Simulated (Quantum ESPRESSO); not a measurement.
# GaN: the gap against the share of exact exchange, part 3 of 3

Aim: the gap of GaN for a series of mixing parameters, and the slope.

Quantum ESPRESSO 7.5; DFT PBE, scalar-relativistic, plane waves, PseudoDojo norm-conserving pseudopotentials, table sr-pbe-0.4.1-standard (the session's first sound run).

So far. Step 7 (Hybrid run, α = 0.2): At α = 0.2 the gap is 2.645 eV, +227 meV from α = 0.15.

## 8. Hybrid run, α = 0.25

Level of this step: DFT HSE-type hybrid, scalar-relativistic, plane waves, PseudoDojo norm-conserving pseudopotentials, table sr-pbe-0.4.1-standard (Quantum ESPRESSO).

Against step 7, at the same geometry, the exact exchange changes.

Contents of scf.in:

```
&CONTROL
  calculation = 'scf'
  prefix      = 'x'
  outdir      = './tmp'
  pseudo_dir  = './pseudo'
  tprnfor     = .false.
  tstress     = .false.
/
&SYSTEM
  ibrav        = 0
  nat          = 2
  ntyp         = 2
  ecutwfc      = 84.0
  input_dft    = 'hse'
  occupations  = 'fixed'
  nbnd         = 11
  nqx1         = 3
  nqx2         = 3
  nqx3         = 3
  ecutfock     = 126
  exx_fraction = 0.25
/
&ELECTRONS
  conv_thr         = 1.0d-08
  mixing_beta      = 0.7
  electron_maxstep = 100
/
ATOMIC_SPECIES
 Ga     69.7230  Ga.upf
 N      14.0070  N.upf
CELL_PARAMETERS angstrom
     0.000000000    2.253501000    2.253501000
     2.253501000    0.000000000    2.253501000
     2.253501000    2.253501000    0.000000000
ATOMIC_POSITIONS crystal
 Ga     0.000000000   0.000000000   0.000000000
 N      0.250000000   0.250000000   0.250000000
K_POINTS automatic
 6 6 6 0 0 0
```

The run is started by

```sh
$ OMP_NUM_THREADS=1 mpirun -n 4 pw.x -nk 4 -in scf.in > scf.out
```

Log:

```text
[banner, memory and clock lines left out]
Program PWSCF v.7.5

     IMPORTANT: XC functional enforced from input :
     Exchange-correlation= HSE
                           (   1   4  12   4   0   0   0)
     EXX-fraction              =        0.25
     Any further DFT definition will be discarded
     Please, verify this is what you really want

     EXX fraction changed:   0.25
     Message from routine setup :
     BEWARE: nonlinear core correction is not consistent with hybrid XC
[...]
estimated scf accuracy    <          2.4E-10 Ry

     convergence has been achieved in   3 iterations

     Using ACE for calculation of exact exchange
     ACE projected onto    11 (nbndproj) and applied to    11 (nbnd) bands

!!   total energy              =    -167.28932263 Ry
     Harris-Foulkes estimate   =    -167.28932263 Ry
     est. exchange err (dexx)  =          8.6E-09 Ry
     - averaged Fock potential =       8.07599329 Ry
     + Fock energy (ACE)       =      -4.03799045 Ry

     EXX self-consistency reached

     XML data file, charge density, pseudopotentials, collected wavefunctions
```

The job ended after 35 s (4 MPI ranks of Arm Neoverse V1, shared host; peak memory 0.49 GiB).

At α = 0.25 the gap is 2.876 eV, +230 meV from α = 0.2.

## 9. Hybrid run, α = 0.3

Against step 8, at the same geometry, the exact exchange changes.

scf.in, as its differences from that of step 8:

```diff
@@ -20,3 +20,3 @@
   ecutfock     = 126
-  exx_fraction = 0.25
+  exx_fraction = 0.3
 /
```

Log:

```text
[banner, memory and clock lines left out]
Program PWSCF v.7.5

     IMPORTANT: XC functional enforced from input :
     Exchange-correlation= HSE
                           (   1   4  12   4   0   0   0)
     EXX-fraction              =        0.25
     Any further DFT definition will be discarded
     Please, verify this is what you really want

     EXX fraction changed:   0.30
     Message from routine setup :
     BEWARE: nonlinear core correction is not consistent with hybrid XC
[...]
estimated scf accuracy    <          2.0E-09 Ry

     convergence has been achieved in   1 iterations

     Using ACE for calculation of exact exchange
     ACE projected onto    11 (nbndproj) and applied to    11 (nbnd) bands

!!   total energy              =    -165.99968277 Ry
     Harris-Foulkes estimate   =    -165.99968278 Ry
     est. exchange err (dexx)  =          2.7E-10 Ry
     - averaged Fock potential =       9.67865239 Ry
     + Fock energy (ACE)       =      -4.83932170 Ry

     EXX self-consistency reached

     XML data file, charge density, pseudopotentials, collected wavefunctions
```

Elapsed: 42 s, on 4 MPI ranks; peak memory 0.49 GiB; 2.8 min of CPU time.

At α = 0.3 the gap is 3.109 eV, +233 meV from α = 0.25.

## 10. Hybrid run, α = 0.35

The geometry of step 9 again, with the exact exchange changed.

scf.in, as its differences from that of step 9:

```diff
@@ -20,3 +20,3 @@
   ecutfock     = 126
-  exx_fraction = 0.3
+  exx_fraction = 0.35
 /
```

Log:

```text
[banner, memory and clock lines left out]
Program PWSCF v.7.5

     IMPORTANT: XC functional enforced from input :
     Exchange-correlation= HSE
                           (   1   4  12   4   0   0   0)
     EXX-fraction              =        0.25
     Any further DFT definition will be discarded
     Please, verify this is what you really want

     EXX fraction changed:   0.35
     Message from routine setup :
     BEWARE: nonlinear core correction is not consistent with hybrid XC
[...]
estimated scf accuracy    <          8.0E-09 Ry

     convergence has been achieved in   1 iterations

     Using ACE for calculation of exact exchange
     ACE projected onto    11 (nbndproj) and applied to    11 (nbnd) bands

!!   total energy              =    -164.71151173 Ry
     Harris-Foulkes estimate   =    -164.71151173 Ry
     est. exchange err (dexx)  =          6.2E-09 Ry
     - averaged Fock potential =      11.27703685 Ry
     + Fock energy (ACE)       =      -5.63850712 Ry

     EXX self-consistency reached

     XML data file, charge density, pseudopotentials, collected wavefunctions
```

The job ended after 41 s (4 MPI ranks; peak memory 0.49 GiB).

At α = 0.35 the gap is 3.345 eV, +236 meV from α = 0.3.

## 11. Hybrid run, α = 0.4

Against step 10, at the same geometry, the exact exchange changes.

scf.in, as its differences from that of step 10:

```diff
@@ -20,3 +20,3 @@
   ecutfock     = 126
-  exx_fraction = 0.35
+  exx_fraction = 0.4
 /
```

Log:

```text
[banner, memory and clock lines left out]
Program PWSCF v.7.5

     IMPORTANT: XC functional enforced from input :
     Exchange-correlation= HSE
                           (   1   4  12   4   0   0   0)
     EXX-fraction              =        0.25
     Any further DFT definition will be discarded
     Please, verify this is what you really want

     EXX fraction changed:   0.40
     Message from routine setup :
     BEWARE: nonlinear core correction is not consistent with hybrid XC
[...]
convergence has been achieved in   2 iterations

     Using ACE for calculation of exact exchange
     ACE projected onto    11 (nbndproj) and applied to    11 (nbnd) bands
     BEWARE: negative dexx:  -0.786E-09

!!   total energy              =    -163.42481205 Ry
     Harris-Foulkes estimate   =    -163.42481206 Ry
     est. exchange err (dexx)  =          7.9E-10 Ry
     - averaged Fock potential =      12.87113433 Ry
     + Fock energy (ACE)       =      -6.43556854 Ry

     EXX self-consistency reached

     XML data file, charge density, pseudopotentials, collected wavefunctions
```

Wall time 46 s (4 MPI ranks); peak memory 0.49 GiB.

At α = 0.4 the gap is 3.584 eV, +239 meV from α = 0.35.

## 12. Hybrid run, α = 0.45

The geometry of step 11 again, with the exact exchange changed.

scf.in, as its differences from that of step 11:

```diff
@@ -20,3 +20,3 @@
   ecutfock     = 126
-  exx_fraction = 0.4
+  exx_fraction = 0.45
 /
```

Log:

```text
[banner, memory and clock lines left out]
Program PWSCF v.7.5

     IMPORTANT: XC functional enforced from input :
     Exchange-correlation= HSE
                           (   1   4  12   4   0   0   0)
     EXX-fraction              =        0.25
     Any further DFT definition will be discarded
     Please, verify this is what you really want

     EXX fraction changed:   0.45
     Message from routine setup :
     BEWARE: nonlinear core correction is not consistent with hybrid XC
[...]
estimated scf accuracy    <          3.8E-09 Ry

     convergence has been achieved in   1 iterations

     Using ACE for calculation of exact exchange
     ACE projected onto    11 (nbndproj) and applied to    11 (nbnd) bands

!!   total energy              =    -162.13958675 Ry
     Harris-Foulkes estimate   =    -162.13958676 Ry
     est. exchange err (dexx)  =          2.9E-09 Ry
     - averaged Fock potential =      14.46076346 Ry
     + Fock energy (ACE)       =      -7.23037436 Ry

     EXX self-consistency reached

     XML data file, charge density, pseudopotentials, collected wavefunctions
```

It took 47 s on 4 MPI ranks; peak memory 0.49 GiB; 3.1 min of CPU time.

At α = 0.45 the gap is 3.825 eV, +241 meV from α = 0.4.

## 13. Outcome

| Quantity | Value |
| --- | --- |
| α = 0.01 | gap 1.800 eV |
| α = 0.05 | gap 1.974 eV |
| α = 0.1 | gap 2.194 eV |
| α = 0.15 | gap 2.418 eV |
| α = 0.2 | gap 2.645 eV |
| α = 0.25 | gap 2.876 eV |
| α = 0.3 | gap 3.109 eV |
| α = 0.35 | gap 3.345 eV |
| α = 0.4 | gap 3.584 eV |
| α = 0.45 | gap 3.825 eV |

What this shows: The gap grows almost linearly with the share α of exact exchange: E_g = 1.74 eV + 4.60 eV · α, with a largest miss of 17 meV. The exchange is screened beyond 1/ω with ω = 0.106 per bohr, so only its short-range part is mixed in. The gap is read on the 6×6×6 mesh, with exchange summed on 3×3×3 points; an extremum off the mesh would lower it, and a coarse exchange sum shifts gap and slope. Total energies of these runs are not comparable with the semilocal one. The pseudopotentials and their core corrections were made with PBE. Spin–orbit coupling is left out.

[Launcher and loader lines and one remark on files are left out of these logs.]

[Logs are printed without paths, hosts, clocks, repeated set-up lines and the standing remarks that a program may print on its own settings, such as how far it seeks lower states.]

[Hosts, paths, dates, database ids (printed as entryN), source tags and the programs' standing remarks are cut or masked in the printed files.]
